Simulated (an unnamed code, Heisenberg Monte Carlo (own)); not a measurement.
# FeBiO3: checking a spin model with pencil and paper

Task: from a short table of exchange couplings for FeBiO3, derive the molecular field and what follows from it.

Method: LDA with U = 4.5 eV on Fe d; plane-wave spin-polarised DFT, collinear, default PAW files, exchange couplings from one run's states, in the unnamed code.

In doubt: couplings from runs with rigid moments are approximate, which bears on exchange couplings and what follows from them.

### 1. The starting structure

Symmetry: R-3m, No. 166, trigonal system. The conventional cell has a = 5.569 Å, b = 5.569 Å, c = 6.893 Å, α = 90.00°, β = 90.00°, γ = 120.00°. Nearest to Fe lie 6 O at 1.98 Å. Nearest to Bi lie 12 O at 2.78 to 2.80 Å. O has 2 Fe at 1.98 Å and 4 Bi at 2.78 to 2.80 Å nearest. Farther neighbours and most contacts between anions are not listed.

Structure file:

```cif
data_structure
_symmetry_space_group_name_H-M 'R-3m:H'
_symmetry_Int_Tables_number 166
_cell_length_a 5.5694
_cell_length_b 5.5694
_cell_length_c 6.8927
_cell_angle_alpha 90.000
_cell_angle_beta 90.000
_cell_angle_gamma 120.000
_cell_volume 185.16
loop_
_atom_site_label
_atom_site_type_symbol
_atom_site_symmetry_multiplicity
_atom_site_Wyckoff_symbol
_atom_site_fract_x
_atom_site_fract_y
_atom_site_fract_z
_atom_site_occupancy
Fe1 Fe 3 b 0.33333 0.66667 0.16667 1
Bi1 Bi 3 a 0.00000 0.00000 0.00000 1
O1 O 9 e 0.00000 0.50000 0.00000 1
```

### 2. The couplings

input.yaml

```yaml
crystal:
  lattice:
    - [5.5694287956, 3.2155112144, 4.5951242118]
    - [0.0, 3.2155112144, 4.5951242118]
    - [2.7847143978, -1.6077556071, 4.5951242118]
  atoms:
    - { symbol: Fe, position: [0.75, 0.5, 0.5], spin: 3.8 }
    - { symbol: Fe, position: [0.25, 0.5, 0.5], spin: -3.8 }
    - { symbol: Bi, position: [0.0, 0.0, 0.0] }
    - { symbol: Bi, position: [0.5, 0.0, 0.0] }
    - { symbol: O, position: [0.5, 0.5, 0.5] }
    - { symbol: O, position: [0.0, 0.5, 0.5] }
    - { symbol: O, position: [0.0, 0.0, 0.5] }
    - { symbol: O, position: [0.5, 0.0, 0.5] }
    - { symbol: O, position: [0.0, 0.5, 0.0] }
    - { symbol: O, position: [0.5, 0.5, 0.0] }
magnetization:
  spin_polarized: true
kpoints:
  mp_grid: { grid: [4, 8, 8] }
  band_path:
    path:
      - [0.0, 0.0, 0.0]
      - [0.5, 0.5, 0.5]
      - [0.5, 0.2482787184, 0.7517212816]
      - [0.0034425633, -0.2482787184, 0.5]
      - [0.5, 0.0, 0.5]
      - [0.0, 0.0, 0.0]
      - [0.0, -0.3741393592, 0.3741393592]
    npoints: 11
hamiltonian:
  xc: lda
  hubbard:
    sites: [{ species: Fe, l: d, u_eff: 4.5, starting_ns: occupation_matrices }]
    projectors: ortho-atomic
scf:
  occupations: { method: fermi_dirac, width: 0.05 }
  lower_state_search: "off"
output:
  write_bands: true
  eigenstates:
    nscf_kmesh: { grid: [4, 8, 8] }
    top_band: c98
    exchange_couplings: { magnetic: [{ species: Fe }] }
checkpoint:
  read: ground.run
```

On the command line:

```console
dft run input.yaml --threads 4 --pin off --max-ram 8192MiB --backend cpu --events-out ev --progress --plain --runs-dir out
```

Numbers of over 12 decimals in the logs are rounded to 6 here.

The log of the run:

```text
[...]
k-point 1 ↑: bands = [... 45 lower, 10.4411, 10.4543, 10.5693, 10.6018, 13.4964, 13.5177, 13.5211, 15.0766, ... 11 higher]
  k-point 2 ↑: bands = [... 45 lower, 10.0505, 10.0589, 10.6118, 10.8201, 13.4818, 13.6201, 13.6266, 13.7735, ... 11 higher]
  k-point 34 ↓: bands = [... 45 lower, 10.0043, 10.0075, 11.3167, 11.3167, 12.3367, 12.6202, 13.6744, 13.6744, ... 11 higher]
Occupation matrices written to <dir>
[key lines of the parts left out:]
SCF converged after 11 iterations
Magnetization: -0.0000 μB (49.0000 up, 49.0000 down)
Free energy (F): -36333.896105 eV
Fermi energy:    11.567840 eV
```

The job ended after 7.7 min (4 threads of Arm Neoverse V1, shared host; peak memory 2.3 GiB).

This run about the antiferromagnetic state, at constrained moments, gave the couplings below. The convention is E = −Σ J_ij e_i·e_j over ordered pairs of unit vectors, so every pair counts twice and J > 0 favours parallel moments. The Fe atoms that carry the moments see the same couplings, so one of them stands for all; s is +1 for neighbours whose moment is parallel in this state and −1 for opposed ones.

| distance (Å) | neighbours z | s | J (meV) |
| --- | --- | --- | --- |
| 3.95 | 6 | -1 | -19.4 |
| 5.57 | 6 | +1 | 0.0719 |
| 5.61 | 6 | +1 | 0.0779 |
| 6.83 | 6 | -1 | 0.0333 |
| 6.89 | 2 | -1 | 0.02 |
| 7.90 | 6 | +1 | 0.783 |

Shells beyond 7.90 Å are left out: from this cut on the running sum stays, over the next shells, within 2.5 % of the sum out to 11.9 Å, so closeness to the program's value is partly built in; the exercise shows the formula.

### 3. Mean-field temperature

In mean field each spin sees h = 2 J₀ m along its own direction, with J₀ = Σ z s J (the 2 comes from counting each pair twice). For classical unit spins m = coth x − 1/x with x = h/k_BT, which is x/3 for small x, so order sets in at k_BT = 2 J₀/3.

| distance (Å) | z × s × J | term (meV) | running J₀ (meV) | 2 J₀/3k_B (K) |
| --- | --- | --- | --- | --- |
| 3.95 | 6 × (-1) × (-19.4) | 116 | 116 | 901 |
| 5.57 | 6 × (+1) × (0.0719) | 0.431 | 117 | 904 |
| 5.61 | 6 × (+1) × (0.0779) | 0.467 | 117 | 907 |
| 6.83 | 6 × (-1) × (0.0333) | -0.200 | 117 | 906 |
| 6.89 | 2 × (-1) × (0.02) | -0.04 | 117 | 906 |
| 7.90 | 6 × (+1) × (0.783) | 4.70 | 122 | 942 |

With k_B = 0.08617 meV/K: T = 2 × 121.8 / (3 × 0.08617) = 942 K. The program, summing all shells, gives 963 K.

### 4. Energies of other orders

The energy of a collinear order is −Σ z s J a spin, with the signs s of that order. Summed by program over every pair out to 11.9 Å, against the free energies of self-consistent runs at a smearing of 0.05 eV (meV a magnetic atom, above «antiferro q=(1/2,1/2,1/2) +−»; q in fractions of the reciprocal vectors of the smallest cell):

| typed order | from the couplings | self-consistent | largest moment (μB) |
| --- | --- | --- | --- |
| antiferro q=(0,1/2,1/2) +− | 79.8 | 101 | 3.81 |
| antiferro q=(0,0,1/2) +− | 160 | 212 | 3.84 |
| ferro + | 237 | 352 | 3.89 |

### 5. What came out

- J₀ from the table: 122 meV
- mean-field temperature by hand: 942 K
- mean-field temperature of the program: 963 K

What this shows: The table gives J₀ = 122 meV and a mean-field temperature of 942 K, 2.2 % from the program's value. Summed by distance, the neighbours at 3.95 Å support the order most, with 116 meV. The couplings miss the energies of the other orders by up to 33 %; leaving out the last 1 Å of pairs moves the sums by up to 0.603 meV. Fluctuations lower the estimate: 676 K by Tyablikov, 657 K by Monte Carlo (own code), smoothed heat-capacity peak and 725 K by its susceptibility peak, against 963 K in mean field.

To bear in mind: In sibling runs with other settings (the kind of rotation, the Hubbard U and strain; 1 of 9 at rigid moments) the mean-field temperature, where this order stays the lowest by its couplings, runs from 783 to 1185 K. This exercise is set only for crystals whose listed pairs give the program's mean-field value within 4 %, so that agreement is no test of the method. Temperatures are for classical spins of fixed length. The cell is a database entry; whether it is the phase that this substance takes at low temperature was not checked, so the results belong to this structure alone. The program's own search for lower states was off in the run that this rests on.

[Logs and program files are shortened in this print: banners, set-up blocks, solver, clock and traceback lines can be left out without a mark of their own.]

[Logs are printed without paths, hosts, clocks, repeated set-up lines and the standing remarks that a program may print on its own settings, such as how far it seeks lower states.]

[Hosts, paths, dates, database ids (printed as entryN), source tags and the programs' standing remarks are cut or masked in the printed files.]

[Where a cell is said to come from a database of computed structures, the database is the Materials Project.]
